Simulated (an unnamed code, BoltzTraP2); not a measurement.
# Strain and the band edges of CaS (Oldhamite)

Aim: how do the band edges of CaS (Oldhamite) move and split under small strains?

Method: DFT PBE, scalar-relativistic, plane waves, PAW, in the unnamed code.

The database entry behind the starting cell differs from later determinations by our own check (0.1 to 0.3 % short, probably kX units), so it need not match the best structure at ambient conditions.

**1. Set-up**

It takes space group Fm-3m (No. 225, cubic). The conventional cell has a = 5.686 Å, b = 5.686 Å, c = 5.686 Å, α = 90.00°, β = 90.00°, γ = 90.00°. Ca has 6 S at 2.84 Å nearest. Nearest to S lie 6 Ca at 2.84 Å. Farther neighbours and most contacts between anions are not listed.

Coordinates:

```cif
data_structure
_symmetry_space_group_name_H-M 'P 1'
_symmetry_Int_Tables_number 1
_cell_length_a 4.0206
_cell_length_b 4.0206
_cell_length_c 4.0206
_cell_angle_alpha 60.000
_cell_angle_beta 60.000
_cell_angle_gamma 60.000
_cell_volume 45.96
loop_
_atom_site_label
_atom_site_type_symbol
_atom_site_fract_x
_atom_site_fract_y
_atom_site_fract_z
_atom_site_occupancy
Ca1 Ca 0.00000 0.00000 0.00000 1
S2 S 0.50000 0.50000 0.50000 1
```

**2. The cell as tabulated**

The cell keeps its given size, so that the results do not carry the functional's error in volume. Symmetry or small forces leave the ions in place.

Input file input.yaml:

```yaml
crystal:
  lattice:
    - [0.0, 2.843, 2.843]
    - [2.843, 0.0, 2.843]
    - [2.843, 2.843, 0.0]
  atoms:
    - { symbol: Ca, position: [0.0, 0.0, 0.0] }
    - { symbol: S, position: [0.5, 0.5, 0.5] }
kpoints:
  mp_grid: { grid: [8, 8, 8] }
hamiltonian:
  xc: pbe
scf:
  occupations: { method: gaussian, width: 0.02 }
output:
  forces: true
  stress: true
  eigenvalues: true
  populations: true
  write_density: true
  write_potential: true
  elf: true
  volumetric_format: npy
```

Launch:

```console
dft run input.yaml --threads 2 --pin off --max-ram 5120MiB --backend cpu --events-out ev --progress --plain --runs-dir out
```

Numbers of over 12 decimals in the logs are rounded to 6 here.

The program printed:

```text
Engine: dft, x86_64-unknown-linux-gnu
Pseudopotentials: kind: paw
Pseudopotential: Ca, paw, valence charge 10, recommended cutoff 420 eV (normal), Ca.paw
Pseudopotential: S, paw, valence charge 6, recommended cutoff 420 eV (normal), S.paw
Functional definition: PBE
  parameter kappa = 0.804
  parameter beta = 0.066725
  exchange = pbe_x(kappa = kappa, mu = beta*pi^2/3)
[...]
k-point 1: bands = [... 4 lower, -5.2090, 5.3567, 5.7919, 5.7919, 10.1804, 10.4106, 10.4106, 10.9703]
  k-point 2: bands = [... 4 lower, -4.9339, 4.1895, 5.3470, 5.3470, 10.3071, 10.9919, 10.9919, 12.2031]
  k-point 28: bands = [... 4 lower, -4.5724, 4.2302, 4.2302, 4.4634, 10.8474, 10.8474, 12.0245, 12.4591]
--- Löwdin populations: 2 sites ---
  site symbol       q [e]
     0     Ca      8.4336
     1      S      7.2913
  spilling = 0.017191 (of n_electrons = 16.000000)
[key lines of the parts left out:]
SCF converged after 6 iterations
Free energy (F): -2723.260535 eV
Fermi energy:    7.193750 eV
P = ⅓ Tr σ = 0.7954 GPa (7.954 kbar)
```

Elapsed: 0.81 s, on 2 threads of Intel Xeon Platinum 8259CL at 2.50GHz (Skylake/Cascade Lake), shared host; peak memory 0.36 GiB.

Numbers from this step:

- free energy: -2723.2605 eV
- pressure: 0.7954 GPa
- energy per atom: -1361.6303 eV
- volume per atom: 22.98 Å³
- VBM k: 0, 0, 0
- CBM k: 0, -0.5, -0.5
- gap on the ground-state mesh: 2.352 eV
- direct gap on the ground-state mesh: 3.161 eV

At this level the gap is 2.35 eV on the k-mesh of the self-consistent run, which can miss the band edges.

**3. Curvature at the band edges**

The curvature is taken from levels at small steps around each extremum, in 13 directions and at two step lengths.

input.yaml, the sections that differ from step 2:

```yaml
scf:
  occupations: { method: gaussian, width: 0.01 }
  n_extra_bands: 8
output:
  eigenvalues: true
  eigenstates:
    kpoints:
      - [0.0, -0.5, -0.5]
      - [0.0, -0.49638018, -0.49638018]
      - [0.00361982, -0.5, -0.49638018]
      - [0.00361982, -0.49638018, -0.5]
      - [0.002559599, -0.497440401, -0.494880801]
      - [-0.002559599, -0.497440401, -0.5]
      - [0.002559599, -0.494880801, -0.497440401]
      - [-0.002559599, -0.5, -0.497440401]
      [... 98 more points cut here ...]
checkpoint:
  read: start.run
  write: ck
  compress: false
  write_wavefunctions: false
  write_every: 100000
# crystal, kpoints, hamiltonian: as in step 2
```

The program printed:

```text
Warning: checkpoint.read: basis.xc_grid differs: saved 2, current 1 (points along each axis for each point of the dense box; where the key is left out runs that use forces, runs that use the stress, dielectric runs by a finite field, finite-displacement phonons, runs of phonons.displacement_patterns under a GGA or a meta-GGA, phonons by method: dfpt, dielectric runs by the response, runs on support functions, runs on [...]
[...]
--- Band table (eV; the first three rows and the last of 29) ---
  k-point 0: bands = [... 4 lower, -5.3173, 6.0180, 6.0180, 6.0180, 10.1814, 10.1814, 10.1814, 10.2022, ... 4 higher]
  k-point 1: bands = [... 4 lower, -5.2089, 5.3568, 5.7920, 5.7920, 10.1803, 10.4105, 10.4105, 10.9703, ... 4 higher]
  k-point 2: bands = [... 4 lower, -4.9337, 4.1896, 5.3471, 5.3471, 10.3070, 10.9918, 10.9918, 12.2030, ... 4 higher]
  k-point 28: bands = [... 4 lower, -4.5723, 4.2303, 4.2303, 4.4635, 10.8474, 10.8474, 12.0244, 12.4590, ... 4 higher]
[key lines of the parts left out:]
SCF converged after 3 iterations
Free energy (F): -2723.260542 eV
Fermi energy:    7.193797 eV
```

It took 1.7 s on 2 threads; peak memory 0.35 GiB; 3.2 s of CPU time.

This step gave:

- gap: 2.352 eV
- least direct gap at the extrema: 3.161 eV

Principal masses from central differences at 0.008 and 0.03 1/Å; none where several bands meet, where no mass tensor could be fitted or where the gap at the point is too small for a parabola. Band extrema:

```tsv
band	point	k1	k2	k3	valleys in the zone	degeneracy	E - E_VBM (eV)	direct gap there (eV)	m1 (m_e)	m2 (m_e)	m3 (m_e)	DOS mass of one valley (m_e)	conductivity mass (m_e)	non-parabolicity (1/eV)
conduction	X	0	-0.5	-0.5	3	1	2.352	3.161	0.31	0.31	1.42	0.516	0.42	-
valence	Γ	0	0	0	1	3	0	4.163	-	-	-	-	-	-
```

The refined gap is 2.352 eV, within a few meV of the value on the ground-state mesh. The valence top is threefold here, which spin–orbit coupling would split.

**4. Strained cell: uniform, +0.5 %**

Uniform scaling of the cell gives the volume potentials and the stiffness against it.

The cell differs from the one that the last finished run ended in (a 4.021 → 4.041 Å, b 4.021 → 4.041 Å, c 4.021 → 4.041 Å).

Input file input.yaml:

```yaml
crystal:
  lattice:
    - [0.0, 2.857215, 2.857215]
    - [2.857215, 0.0, 2.857215]
    - [2.857215, 2.857215, 0.0]
  atoms:
    - { symbol: Ca, position: [0.0, 0.0, 0.0] }
    - { symbol: S, position: [0.5, 0.5, 0.5] }
kpoints:
  mp_grid: { grid: [6, 6, 6] }
hamiltonian:
  xc: pbe
scf:
  occupations: { method: gaussian, width: 0.01 }
  n_extra_bands: 8
output:
  forces: true
  stress: true
  eigenvalues: true
  eigenstates:
    kpoints: [[0.0, 0.5, 0.5], [0.5, 0.0, 0.5], [0.5, 0.5, 0.0], [0.0, 0.0, 0.0]]
  write_potential: true
  volumetric_format: npy
```

The program printed:

```text
[...]
Crystal: 2 atoms, lattice volume = 46.651 Å³
Basis set: ecut = 420 eV, 941 PW (Γ), exchange–correlation on 60×60×60 points (8 copies of the dense FFT grid, shifted against one another)
Bands: 16, of which v1, the nominal top of the filled ones, is band 8 counted from 1 (7 counted from 0)
Symmetry: 48 space group operations
[...]
k-points: 16 of 216
[...]
k-point 0: bands = [... 4 lower, -5.4221, 5.8643, 5.8643, 5.8643, 9.9547, 10.0287, 10.0287, 10.0287, ... 4 higher]
  k-point 1: bands = [... 4 lower, -5.2421, 4.8336, 5.5066, 5.5066, 10.0294, 10.4109, 10.4109, 11.1823, ... 4 higher]
  k-point 2: bands = [... 4 lower, -4.8522, 3.4073, 4.9582, 4.9582, 10.3867, 11.3234, 11.3234, 12.4754, ... 4 higher]
  k-point 15: bands = [... 4 lower, -4.7279, 3.8277, 4.4781, 4.5038, 9.5405, 11.7283, 11.7403, 12.3398, ... 4 higher]
[key lines of the parts left out:]
SCF converged after 7 iterations
Free energy (F): -2723.261588 eV
Fermi energy:    7.056424 eV
P = ⅓ Tr σ = -0.0728 GPa (-0.728 kbar)
```

Elapsed: 0.76 s, on 2 threads; peak memory 0.38 GiB; 1.3 s of CPU time.

From the run's Fermi level; bands 1 to 8 are filled. Levels at the listed points:

```tsv
k1	k2	k3	band 6 (eV)	band 7 (eV)	band 8 (eV)	band 9 (eV)	band 10 (eV)	band 11 (eV)
0	0.5	0.5	-3.447	-1.991	-1.991	1.192	4.382	4.776
0.5	0	0.5	-3.447	-1.991	-1.991	1.192	4.382	4.776
0.5	0.5	0	-3.447	-1.991	-1.991	1.192	4.382	4.776
0	0	0	-1.192	-1.192	-1.192	2.898	2.972	2.972
```

The pressure is -0.07 GPa.

The run ends at a pressure of -0.07 GPa.

**5. Strained cell: uniform, -0.5 %**

The opposite sign, so that central differences cancel the even orders.

The cell differs from the one that the last finished run ended in (a 4.041 → 4.001 Å, b 4.041 → 4.001 Å, c 4.041 → 4.001 Å).

Edit input.yaml of step 4 so:

```diff
@@ -2,5 +2,5 @@
   lattice:
-    - [0.0, 2.857215, 2.857215]
-    - [2.857215, 0.0, 2.857215]
-    - [2.857215, 2.857215, 0.0]
+    - [0.0, 2.828785, 2.828785]
+    - [2.828785, 0.0, 2.828785]
+    - [2.828785, 2.828785, 0.0]
   atoms:
```

The program printed:

```text
[...]
Crystal: 2 atoms, lattice volume = 45.272 Å³
Basis set: ecut = 420 eV, 893 PW (Γ), exchange–correlation on 54×54×54 points (8 copies of the dense FFT grid, shifted against one another)
Bands: 16, of which v1, the nominal top of the filled ones, is band 8 counted from 1 (7 counted from 0)
Symmetry: 48 space group operations
[...]
k-points: 16 of 216
[...]
k-point 0: bands = [... 4 lower, -5.2091, 6.1763, 6.1763, 6.1763, 10.3361, 10.3361, 10.3361, 10.4558, ... 4 higher]
  k-point 1: bands = [... 4 lower, -5.0150, 5.1154, 5.7962, 5.7962, 10.3650, 10.7342, 10.7342, 11.6631, ... 4 higher]
  k-point 2: bands = [... 4 lower, -4.5934, 3.6388, 5.2195, 5.2195, 10.7352, 11.6880, 11.6880, 12.9546, ... 4 higher]
  k-point 15: bands = [... 4 lower, -4.4723, 4.0796, 4.7433, 4.7638, 9.8402, 12.1304, 12.1318, 12.7813, ... 4 higher]
[key lines of the parts left out:]
SCF converged after 7 iterations
Free energy (F): -2723.254625 eV
Fermi energy:    7.334340 eV
P = ⅓ Tr σ = 1.7369 GPa (17.369 kbar)
```

Run time: 0.75 s. Hardware: 2 threads; peak memory 0.38 GiB.

From the run's Fermi level; bands 1 to 8 are filled. Levels at the listed points:

```tsv
k1	k2	k3	band 6 (eV)	band 7 (eV)	band 8 (eV)	band 9 (eV)	band 10 (eV)	band 11 (eV)
0	0.5	0.5	-3.474	-1.978	-1.978	1.158	4.473	4.96
0.5	0	0.5	-3.474	-1.978	-1.978	1.158	4.473	4.96
0.5	0.5	0	-3.474	-1.978	-1.978	1.158	4.473	4.96
0	0	0	-1.158	-1.158	-1.158	3.002	3.002	3.002
```

The pressure is 1.74 GPa.

The run ends at a pressure of 1.74 GPa.

**6. Strained cell: along z, +0.5 %**

A stretch along z lowers the symmetry: it can split degenerate edges and shift valleys on the z axis against those on x and y.

The cell differs from the one that the last finished run ended in (a 4.001 → 4.031 Å, b 4.001 → 4.031 Å, c 4.001 → 4.021 Å).

Edit input.yaml of step 5 so:

```diff
@@ -2,5 +2,5 @@
   lattice:
-    - [0.0, 2.828785, 2.828785]
-    - [2.828785, 0.0, 2.828785]
-    - [2.828785, 2.828785, 0.0]
+    - [0.0, 2.843, 2.857215]
+    - [2.843, 0.0, 2.857215]
+    - [2.843, 2.843, 0.0]
   atoms:
```

The program printed:

```text
[...]
Crystal: 2 atoms, lattice volume = 46.188 Å³
Basis set: ecut = 420 eV, 909 PW (Γ), exchange–correlation on 54×54×54 points (8 copies of the dense FFT grid, shifted against one another)
Bands: 16, of which v1, the nominal top of the filled ones, is band 8 counted from 1 (7 counted from 0)
Symmetry: 16 space group operations
[...]
k-points: 30 of 216
[...]
k-point 0: bands = [... 4 lower, -5.3522, 5.9644, 5.9680, 5.9680, 10.1067, 10.1169, 10.1424, 10.1424, ... 4 higher]
  k-point 1: bands = [... 4 lower, -5.1676, 4.9262, 5.6006, 5.6029, 10.1404, 10.5091, 10.5268, 11.3287, ... 4 higher]
  k-point 2: bands = [... 4 lower, -4.7673, 3.4833, 5.0433, 5.0448, 10.5018, 11.4413, 11.4469, 12.6306, ... 4 higher]
  k-point 29: bands = [... 4 lower, -4.7331, 3.6806, 5.1721, 5.1721, 8.3310, 11.5515, 11.9906, 12.7298, ... 4 higher]
[key lines of the parts left out:]
SCF converged after 6 iterations
Free energy (F): -2723.260725 eV
Fermi energy:    7.148154 eV
P = ⅓ Tr σ = 0.5081 GPa (5.081 kbar)
```

Run time: 1 s. Hardware: 2 threads; peak memory 0.38 GiB; 1.8 s of CPU time.

From the run's Fermi level; bands 1 to 8 are filled. Levels at the listed points:

```tsv
k1	k2	k3	band 6 (eV)	band 7 (eV)	band 8 (eV)	band 9 (eV)	band 10 (eV)	band 11 (eV)
0	0.5	0.5	-3.451	-1.997	-1.989	1.18	4.416	4.835
0.5	0	0.5	-3.451	-1.997	-1.989	1.18	4.416	4.835
0.5	0.5	0	-3.467	-1.976	-1.976	1.183	4.403	4.843
0	0	0	-1.184	-1.18	-1.18	2.959	2.969	2.994
```

The run ends at a pressure of 0.51 GPa.

**7. Strained cell: along z, -0.5 %**

The opposite sign, so that central differences cancel the even orders.

The cell differs from the one that the last finished run ended in (a 4.031 → 4.011 Å, b 4.031 → 4.011 Å, γ 59.8 → 60.2°).

Edit input.yaml of step 6 so:

```diff
@@ -2,4 +2,4 @@
   lattice:
-    - [0.0, 2.843, 2.857215]
-    - [2.843, 0.0, 2.857215]
+    - [0.0, 2.843, 2.828785]
+    - [2.843, 0.0, 2.828785]
     - [2.843, 2.843, 0.0]
```

The program printed:

```text
[...]
Crystal: 2 atoms, lattice volume = 45.728 Å³
Basis set: ecut = 420 eV, 893 PW (Γ), exchange–correlation on 54×54×54 points (8 copies of the dense FFT grid, shifted against one another)
Bands: 16, of which v1, the nominal top of the filled ones, is band 8 counted from 1 (7 counted from 0)
Symmetry: 16 space group operations
[...]
k-points: 30 of 216
[...]
k-point 0: bands = [... 4 lower, -5.2811, 6.0695, 6.0695, 6.0735, 10.2208, 10.2208, 10.2571, 10.2836, ... 4 higher]
  k-point 1: bands = [... 4 lower, -5.0918, 5.0202, 5.6971, 5.6996, 10.2523, 10.6165, 10.6348, 11.4890, ... 4 higher]
  k-point 2: bands = [... 4 lower, -4.6810, 3.5605, 5.1304, 5.1320, 10.6180, 11.5627, 11.5685, 12.7904, ... 4 higher]
  k-point 29: bands = [... 4 lower, -4.6438, 3.7873, 5.2467, 5.2467, 8.4086, 11.6928, 12.1331, 12.8912, ... 4 higher]
[key lines of the parts left out:]
SCF converged after 7 iterations
Free energy (F): -2723.258405 eV
Fermi energy:    7.241048 eV
P = ⅓ Tr σ = 1.1112 GPa (11.112 kbar)
```

Run time: 1 s. Hardware: 2 threads; peak memory 0.38 GiB; 1.8 s of CPU time.

From the run's Fermi level; bands 1 to 8 are filled. Levels at the listed points:

```tsv
k1	k2	k3	band 6 (eV)	band 7 (eV)	band 8 (eV)	band 9 (eV)	band 10 (eV)	band 11 (eV)
0	0.5	0.5	-3.472	-1.981	-1.974	1.17	4.437	4.902
0.5	0	0.5	-3.472	-1.981	-1.974	1.17	4.437	4.902
0.5	0.5	0	-3.454	-1.994	-1.994	1.167	4.452	4.892
0	0	0	-1.171	-1.171	-1.167	2.98	2.98	3.016
```

The run ends at a pressure of 1.11 GPa.

(Part 1 of 2 ends here.)

[Launcher and loader lines and one remark on files are left out of these logs.]

[Logs are printed without paths, hosts, clocks, repeated set-up lines and the standing remarks that a program may print on its own settings, such as how far it seeks lower states.]

[Hosts, paths, dates, database ids (printed as entryN), source tags and the programs' standing remarks are cut or masked in the printed files.]
